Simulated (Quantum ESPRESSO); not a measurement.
**HoTe: which magnetic order is lowest**

Does HoTe prefer parallel or opposed moments, or none?

Program: Quantum ESPRESSO 7.5. Level of theory: PBE with U = 7.5 eV on Ho f (atomic projectors); plane waves with SSSP 1.3 efficiency PBE potentials, no spin-orbit coupling. Results are calculated unless marked as measured.

Most raw output is cut from this account.

## 1. The starting structure

It takes space group Fm-3m (No. 225, cubic). Conventional cell: a = 6.090 Å, b = 6.090 Å, c = 6.090 Å, α = 90.00°, β = 90.00°, γ = 90.00°. Nearest to Ho lie 6 Te at 3.04 Å. Nearest to Te lie 6 Ho at 3.04 Å. Farther neighbours and most contacts between anions are not listed.

The cell comes from the Crystallography Open Database.

## 2. Run 1, typed as ferro +

The signs are those of the starting moments on the seeded atoms, the atoms that are given a moment.

pw.in

```
&CONTROL
  calculation = 'scf'
  prefix = 'pwscf'
  outdir = './tmp'
  pseudo_dir = './pseudo'
  disk_io = 'nowf'
/
&SYSTEM
  ibrav = 0
  celldm(1) = 8
  nat = 2
  ntyp = 2
  ecutwfc = 50
  ecutrho = 400
  nbnd = 22
  occupations = 'smearing'
  smearing = 'fd'
  degauss = 0.00367493
  nspin = 2
  starting_magnetization(1) = 0.1905
  starting_magnetization(2) = 0
/
&ELECTRONS
  conv_thr = 4d-09
  electron_maxstep = 150
  mixing_beta = 0.3
/
ATOMIC_SPECIES
Ho    164.9303 Ho.paw.z_21.atompaw.wentzcovitch.v1.2.upf
Te    127.6000 Te_pbe_v1.uspp.F.UPF
CELL_PARAMETERS alat
   0.0000000000000    0.7192770061857    0.7192770061857
   0.7192770061857    0.0000000000000    0.7192770061857
   0.7192770061857    0.7192770061857    0.0000000000000
ATOMIC_POSITIONS crystal
Ho      0.0000000000    0.0000000000    0.0000000000
Te      0.5000000000    0.5000000000    0.5000000000
K_POINTS automatic
6 6 6 0 0 0
HUBBARD {atomic}
U Ho-4f 7.5000
```

Run with:

```console
> OMP_NUM_THREADS=1 mpirun -n 2 pw.x -nk 2 -in pw.in > pw.out
```

It took 5.6 min on 2 MPI ranks of Arm Neoverse V2, shared host; peak memory 0.67 GiB.

Residual by cycle:

cycle, log10 residual and a bar from the least value:
```
        1        1.1 ##############################
       13        0.1 ##################
       26        0.1 ##################
       38       -1.0 ####
       50       -0.8 ######
       62       -1.0 ###
       75       -1.3 
       87       -0.8 ######
       99       -1.0 #####
      111        0.4 #####################
      124       -0.6 ########
      136       -0.4 ############
```

The run was cut off at its time limit.

After 136 cycles the residual stands at 0.42.

## 3. Run 2, typed as antiferro q=(0,0,1/2) +−

The cell is doubled to 4 atoms to hold this order. The wavevector q is in fractions of the reciprocal vectors of the crystal's primitive cell, as the cells of these inputs are built from it; moments change sign between cells as cos(2π q·R).

pw.in

```
&CONTROL
  calculation = 'scf'
  prefix = 'pwscf'
  outdir = './tmp'
  pseudo_dir = './pseudo'
  disk_io = 'nowf'
/
&SYSTEM
  ibrav = 0
  celldm(1) = 8
  nat = 4
  ntyp = 3
  ecutwfc = 50
  ecutrho = 400
  nbnd = 36
  occupations = 'smearing'
  smearing = 'fd'
  degauss = 0.00367493
  nspin = 2
  starting_magnetization(1) = 0.1905
  starting_magnetization(2) = -0.1905
  starting_magnetization(3) = 0
/
&ELECTRONS
  conv_thr = 8d-09
  electron_maxstep = 150
  mixing_beta = 0.3
/
ATOMIC_SPECIES
Ho1   164.9303 Ho.paw.z_21.atompaw.wentzcovitch.v1.2.upf
Ho2   164.9303 Ho.paw.z_21.atompaw.wentzcovitch.v1.2.upf
Te    127.6000 Te_pbe_v1.uspp.F.UPF
CELL_PARAMETERS alat
   0.0000000000000    0.7192770061857    0.7192770061857
   0.7192770061857    0.0000000000000    0.7192770061857
   1.4385540123714    1.4385540123714    0.0000000000000
ATOMIC_POSITIONS crystal
Ho1     0.0000000000    0.0000000000    0.0000000000
Ho2     0.0000000000    0.0000000000    0.5000000000
Te      0.5000000000    0.5000000000    0.2500000000
Te      0.5000000000    0.5000000000    0.7500000000
K_POINTS automatic
6 6 3 0 0 0
HUBBARD {atomic}
U Ho1-4f 7.5000
U Ho2-4f 7.5000
```

Wall time 8.5 min (2 MPI ranks); peak memory 1.3 GiB.

Spin moment in the atom's sphere by atom:

```
atom  spin moment in the atom's sphere (μB)
 Ho1                                   3.05
 Ho2                                  -3.04
 Te3                                   0.00
 Te4                                   0.00
```

Numbers from this step:

```
smearing term TS       : 0.003962 eV
magnetization          : 0 μB
absolute magnetization : 6.219 μB
final state            : antiferromagnetic
```

## 4. Run 3, typed as antiferro q=(0,1/2,1/2) +−

This order needs a doubled cell of 4 atoms.

pw.in: that of step 3 with these lines changed.

```diff
@@ -34,11 +34,11 @@
    0.0000000000000    0.7192770061857    0.7192770061857
-   0.7192770061857    0.0000000000000    0.7192770061857
-   1.4385540123714    1.4385540123714    0.0000000000000
+   1.4385540123714    0.0000000000000    1.4385540123714
+   1.4385540123714    0.7192770061857    0.7192770061857
 ATOMIC_POSITIONS crystal
 Ho1     0.0000000000    0.0000000000    0.0000000000
-Ho2     0.0000000000    0.0000000000    0.5000000000
-Te      0.5000000000    0.5000000000    0.2500000000
-Te      0.5000000000    0.5000000000    0.7500000000
+Ho2     0.0000000000    0.5000000000    0.0000000000
+Te      0.5000000000    0.0000000000    0.5000000000
+Te      0.5000000000    0.5000000000    0.5000000000
 K_POINTS automatic
-6 6 3 0 0 0
+6 3 6 0 0 0
 HUBBARD {atomic}
```

Elapsed: 17 min, on 2 MPI ranks; peak memory 1.4 GiB; 33 min of CPU time.

Spin moment in the atom's sphere by atom:

```
atom  spin moment in the atom's sphere (μB)
 Ho1                                   3.76
 Ho2                                  -3.04
 Te3                                   0.00
 Te4                                  -0.01
```

Numbers from this step:

```yaml
smearing_term_ts: 0.03721 eV
magnetization: 0.724 μB
absolute_magnetization: 6.897 μB
final_state: ferrimagnetic
```

## 5. Run 4, typed as no spin polarisation

pw.in

```
&CONTROL
  calculation = 'scf'
  prefix = 'pwscf'
  outdir = './tmp'
  pseudo_dir = './pseudo'
  disk_io = 'nowf'
/
&SYSTEM
  ibrav = 0
  celldm(1) = 8
  nat = 2
  ntyp = 2
  ecutwfc = 50
  ecutrho = 400
  nbnd = 20
  occupations = 'smearing'
  smearing = 'fd'
  degauss = 0.00367493
/
&ELECTRONS
  conv_thr = 4d-09
  electron_maxstep = 150
  mixing_beta = 0.3
/
ATOMIC_SPECIES
Ho    164.9303 Ho.paw.z_21.atompaw.wentzcovitch.v1.2.upf
Te    127.6000 Te_pbe_v1.uspp.F.UPF
CELL_PARAMETERS alat
   0.0000000000000    0.7192770061857    0.7192770061857
   0.7192770061857    0.0000000000000    0.7192770061857
   0.7192770061857    0.7192770061857    0.0000000000000
ATOMIC_POSITIONS crystal
Ho      0.0000000000    0.0000000000    0.0000000000
Te      0.5000000000    0.5000000000    0.5000000000
K_POINTS automatic
6 6 6 0 0 0
HUBBARD {atomic}
U Ho-4f 7.5000
```

Run time: 80 s. Hardware: 2 MPI ranks; peak memory 0.63 GiB.

Read from the output:

* smearing term TS: 0.2363 eV
* final state: non-magnetic (no spin polarisation)

## 6. The states side by side

An order is kept where moments of 0.15 μB or more survive with the typed signs; meshes match where a doubled cell samples the same k points as the first cell.

Ferrimagnetic means that a moment over 0.15 μB on a transition or rare-earth metal, induced ones included, opposes the net moment. Orders:

| start | final state | typed order kept | energy over the lowest (meV a seeded atom) | largest site moment (μB) | net moment (μB a cell of the first run) | mesh matched | CPU time (s) |
| --- | --- | --- | --- | --- | --- | --- | --- |
| antiferro q=(0,0,1/2) +- | antiferromagnetic | yes | 0 | 3.045 | 0 | yes | 1014 |
| antiferro q=(0,1/2,1/2) +- | ferrimagnetic | yes | 518.6 | 3.759 | 0.3619 | yes | 1993 |
| no spin polarisation | non-magnetic | - | 10360 | 0 | 0 | yes | 160.4 |

## 7. Fillings of the first corrected shells

| start | type | spin | occupation numbers |
| --- | --- | --- | --- |
| antiferro q=(0,0,1/2) +- | Ho1 | up | 0.994 0.995 0.995 0.997 0.998 0.998 0.998 |
| antiferro q=(0,0,1/2) +- | Ho1 | down | 0.001 0.002 0.002 0.979 0.979 0.983 0.988 |
| antiferro q=(0,0,1/2) +- | Ho2 | up | 0.001 0.002 0.002 0.979 0.979 0.983 0.988 |
| antiferro q=(0,0,1/2) +- | Ho2 | down | 0.994 0.995 0.995 0.997 0.998 0.998 0.998 |
| antiferro q=(0,1/2,1/2) +- | Ho1 | up | 1.002 1.002 1.002 1.002 1.002 1.002 1.002 |
| antiferro q=(0,1/2,1/2) +- | Ho1 | down | 0.002 0.004 0.145 0.145 1.000 1.000 1.001 |
| antiferro q=(0,1/2,1/2) +- | Ho2 | up | 0.001 0.001 0.001 0.977 0.980 0.980 0.992 |
| antiferro q=(0,1/2,1/2) +- | Ho2 | down | 0.993 0.994 0.994 0.997 0.998 0.998 0.998 |

## 8. Outcome

```yaml
moments_largest_by_run: 3.05, 3.76, 0 μB
spread_of_the_energies_of_the_runs_with_moments: 519 meV a seeded atom
```

**Reading.** Under a U these runs seem to end in unlike orbital states: the fillings of their corrected shells differ, or their energies lie too far apart for exchange alone. The differences are then no exchange energies, and the ranking says little of the magnetic order. Seeding all runs from one set of occupation matrices is the usual remedy. Open 4f shells have many stationary orbital fillings, so the state need not be the lowest, and spin-only moments miss the orbital part.

[Logs and program files are shortened in this print: banners, set-up blocks, solver, clock and traceback lines can be left out without a mark of their own.]

[Logs are printed without paths, hosts, clocks, repeated set-up lines and the standing remarks that a program may print on its own settings, such as how far it seeks lower states.]

[Hosts, paths, dates, database ids (printed as entryN), source tags and the programs' standing remarks are cut or masked in the printed files.]

[Where a cell is said to come from a database of computed structures, the database is the Materials Project.]
